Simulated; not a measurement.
# Fermi speed, mean free path at 300 K and ρ₀λ of bcc lithium from the density of states and the Drude plasma energy

## What is wanted

A lithium film, such as the metal electrode of a thin-film cell, conducts less well than bulk metal once its thickness comes near the electron mean free path $\lambda$. The size of this effect is set by the product $\rho_0\lambda$, where $\rho_0$ is the bulk resistivity. This memo obtains the product and the Fermi speed of body-centred cubic lithium from two band-structure numbers, the density of states and the Drude plasma energy. The mean free path itself needs a third input, the resistivity at 300 K, because the band structure alone doesn't say how often electrons scatter.

| quantity | symbol | value | unit | origin |
| --- | --- | --- | --- | --- |
| density of states at the Fermi level, one spin, per cell | $N_\uparrow$ | 0.2359 | states/eV | computed [1] |
| cell volume | $V$ | 20.25 | Å³ | from the cell |
| Drude plasma energy | $\hbar\omega_p$ | 6.719 | eV | computed [1] |
| phonon-limited resistivity at 300 K | $\rho_0$ | 11.14 | µΩ cm | computed [1] |
| meshes of the full calculation: k mesh of the density; phonon wavevectors solved; fine mesh of the Fermi-surface sums (the scattering mesh) | $\text{meshes}$ | 24×24×24; 6×6×6; 40×40×40 | – | computed [1] |
| volume per atom of the cell used | $V_{calc}$ | 20.25 | Å³ | computed [1] |
| volume per atom of the measured cell | $V_{exp}$ | 21.61 | Å³ | cell of a diffraction study, from a crystallographic database (temperature not stated) |

[1] Computed: unnamed code, DFT PBE, scalar-relativistic, plane waves, PAW.

Constants: $e$ = 1.6022×10⁻¹⁹ C; $\hbar$ = 6.5821×10⁻¹⁶ eV s; $\varepsilon_0$ = 8.8542×10⁻¹² F/m; $\hbar$ = 1.0546×10⁻³⁴ J s.

## Model

In the relaxation-time form of the Boltzmann equation the conductivity is

$$\sigma = e^2 g\,\langle v_x^2\tau\rangle ,$$

where $g$ is the density of states per volume and energy for both spins, and the brackets are an average over the states at the Fermi level. Two different simplifications are used.

If $\tau$ is the same for all states, it leaves the average. In a cubic crystal $\langle v_x^2\rangle=\langle v^2\rangle/3$, so

$$\sigma=\varepsilon_0\omega_p^2\tau,\qquad \omega_p^2=\frac{e^2 g\,v_{rms}^2}{3\varepsilon_0}.$$

If instead the path $\lambda=|v|\tau$ is the same for all states, then

$$\sigma=\frac{e^2 g\,\lambda\,\langle|v|\rangle}{3},\qquad \rho_0\lambda=\frac{3}{e^2 g\,\langle|v|\rangle}.$$

The plasma energy supplies $v_{rms}$, while the product calls for the mean speed. Putting $v_{rms}$ in its place is the last approximation. Since $\langle|v|\rangle\le v_{rms}$, the result is a lower bound on $\rho_0\lambda$.

## Working

The density of states, with a factor 2 for spin and $e$ converting eV to J:

$$g=\frac{2\times0.2359}{(1.6022\times10^{-19})(20.25\times10^{-30})}=1.454\times10^{47}\ \mathrm{J^{-1}\,m^{-3}}$$

The plasma frequency:

$$\omega_p=\frac{6.719}{6.5821\times10^{-16}}=1.021\times10^{16}\ \mathrm{rad/s}$$

The Fermi speed:

$$v_{rms}=\sqrt{\frac{3(8.8542\times10^{-12})(1.021\times10^{16})^2}{(1.6022\times10^{-19})^2(1.454\times10^{47})}}=8.613\times10^{5}\ \mathrm{m/s}$$

The product, in which no scattering rate appears:

$$\rho_0\lambda=\frac{3}{(1.6022\times10^{-19})^2(1.454\times10^{47})(8.613\times10^{5})}=9.332\times10^{-16}\ \Omega\,\mathrm{m^2}$$

The resistivity, $11.14\times10^{-8}\ \Omega\,\mathrm{m}$, now gives the relaxation time and the path:

$$\tau=\frac{1}{(8.8542\times10^{-12})(1.021\times10^{16})^2(11.14\times10^{-8})}=9.726\ \mathrm{fs}$$

$$\lambda=(8.613\times10^{5})(9.726\times10^{-15})=8.38\ \mathrm{nm}$$

For a check, the product can be turned into an area. Each element of Fermi surface contributes to $g$ in proportion to $1/|v|$, so $g\langle|v|\rangle$ is the bare area $S_F$ times a constant:

$$S_F=\frac{12\pi^3\hbar}{e^2\rho_0\lambda}=\frac{12\pi^3(1.0546\times10^{-34})}{(1.6022\times10^{-19})^2(9.332\times10^{-16})}=16.4\ \text{Å}^{-2}$$

A sphere holding one electron per atom has the area $4\pi(3\pi^2/V)^{2/3}$, about 16 Å⁻². The Fermi surface of lithium is thus close to a sphere. Its speed is not that of free electrons, which would be about $1.3\times10^{6}$ m/s at this density. The heavier band mass lowers $v$ and raises $g$ by the same factor, and so drops out of the product.

| step | symbol | value | unit |
| --- | --- | --- | --- |
| density of states per volume, both spins | $g$ | 1.454×10⁴⁷ | 1/(J m³) |
| plasma frequency | $\omega_p$ | 1.021×10¹⁶ | rad/s |
| root-mean-square Fermi speed | $v_{rms}$ | 8.613×10⁵ | m/s |
| relaxation time | $\tau$ | 9.726 | fs |
| mean free path | $\lambda$ | 8.38 | nm |
| product of resistivity and mean free path | $\rho_0\lambda$ | 9.332 | 10⁻¹⁶ Ω m² |
| area of the Fermi surface implied by the estimate | $S_F$ | 16.4 | 1/Å² |

## Comparison and doubt

| quantity | this estimate | held against | unit | estimate less reference |
| --- | --- | --- | --- | --- |
| product of resistivity and mean free path | 9.332 | 9.427 (a) | 10⁻¹⁶ Ω m² | −0.095 (−1.0 %) |
| mean free path against the median path of the conductivity (half of the current is carried by shorter paths) | 8.38 | 10.8 (a) | nm | −2.42 (−22 %) |

(a) Full calculation, as in [1].

**The product.** The reference integral uses the true mean speed, and the estimate lies 1.0 % below it, on the side the inequality demands. Read as a spread of speeds, this means a standard deviation of roughly 14 % of the mean. The integral also assumes one common path, so the agreement supports the replacement of the mean speed by $v_{rms}$ and nothing more.

A larger doubt is shared by both values. The computed cell has 20.25 Å³ per atom, the measured one 21.61 Å³. For a nearly spherical surface $\rho_0\lambda$ goes as $1/S_F$, hence as $V^{2/3}$, and the measured volume would raise both values by about 4 %. The run also carries a warning that its eigensolver did not converge. Estimate and reference come from that same run, so their agreement doesn't show how large the resulting error is.

**The path.** The estimate is 22 % below the median path of the conductivity, and the gap comes mainly from the weighting. When paths differ from state to state, $\sigma=e^2g\langle|v|\lambda\rangle/3$, so the estimate is close to a mean path weighted by speed. The reference weights each state by its share of the current, $|v|\lambda$, which favours long paths. The mean taken with that weight is larger by a factor $1+s^2$, where $s$ is the relative spread of the paths. In the full calculation this mean is about 11 nm, close to the median, and the factor of about 1.3 corresponds to an $s$ of a little over one half.

The speeds vary far less than that, so most of the spread must lie in the relaxation time. The full calculation shows that the soft transverse phonons along [110] couple most strongly to the electrons, and that the coupling differs severalfold from state to state. A single mean free path is therefore a crude description of this metal, even though its Fermi surface is simple.

Both paths also rest on the same computed resistivity, and no measured value is set against it here. For a given product, $\lambda$ goes as $1/\rho_0$, so a resistivity that is too high makes the path too short in the same proportion. The 8.38 nm belongs to the computed metal, and the comparison with the median path can't tell how far it lies from the path in real lithium at 300 K.

**The speed.** The value is a band speed. The electron-phonon interaction slows electrons near the Fermi level and lengthens their lifetime by the same factor, which leaves $\lambda$ unchanged.

## What would do better

The Fermi-surface integral and the Boltzmann solution should be repeated at the cell volume measured at 300 K, with a converged eigensolver, and the resistivity compared with a measured one. Dividing the product by a measured $\rho_0$ would also give a path that doesn't depend on the computed scattering. The present run should not be carried to low temperature: its resistivity there is not yet converged in the scattering mesh, and lithium leaves the bcc structure on deep cooling.

## Use in a film

Take a film of thickness $d\gg\lambda$ whose surfaces scatter diffusely. An electron leaving a surface at angle $\theta$ to the normal has lost its drift and regains it over one path length, so its direction loses a fraction $\lambda|\cos\theta|/d$ of its current. Weighting by $v_x^2\propto\sin^2\theta$ along the film gives

$$\frac{\Delta\rho}{\rho_0}=\frac{\lambda}{d}\,\frac{\int_0^1(1-u^2)\,u\,du}{\int_0^1(1-u^2)\,du}=\frac{3\lambda}{8d},\qquad \Delta\rho=\frac{3\,\rho_0\lambda}{8d}.$$

For 100 nm of lithium and the estimated path of 8.38 nm, the surface term is about 3 % of the computed bulk resistivity. The 4 % doubt that the cell volume brings to the product hardly matters in so small a term. The full calculation, with diffuse walls and a separate path for each state, gives between 2 and 3 % for such a film. That is the same order of magnitude, but it doesn't confirm the formula: the run cautions that the sums behind its film values can be substantially off, and the eigensolver warning applies to them too.

The simple product serves for a first estimate of the surface term. It is not shown to be enough for a design that needs the resistivity of such a film to 1 %. The bulk resistivity would have to be measured, and the surface term, 3 × 8.38 / (8 × 100) = 3.1 % of the computed bulk value, would have to be right to within about a third of itself, which nothing here establishes. In an experiment, the slope of $\rho$ against $1/d$ for a series of films measures the surface term directly, provided the grain structure is the same in all films and $d$ is the thickness of the remaining metal, without the reaction layer that lithium readily forms.

Measured cost of this study's runs, whether or not they are used above (PBE, Li, 1 atom, cutoff 420 eV), all on 4 threads of Arm Neoverse V2, shared host:

| run | k-mesh | q-mesh | dense mesh | wall time |
| --- | --- | --- | --- | --- |
| cell relaxation | 12×12×12 | – | – | 0.8 s |
| DFPT phonons and electron-phonon coupling | 24×24×24 | 6×6×6 | 40×40×40 | 11 min |

[Starting structures of one or more of these runs were taken from the Crystallography Open Database.]
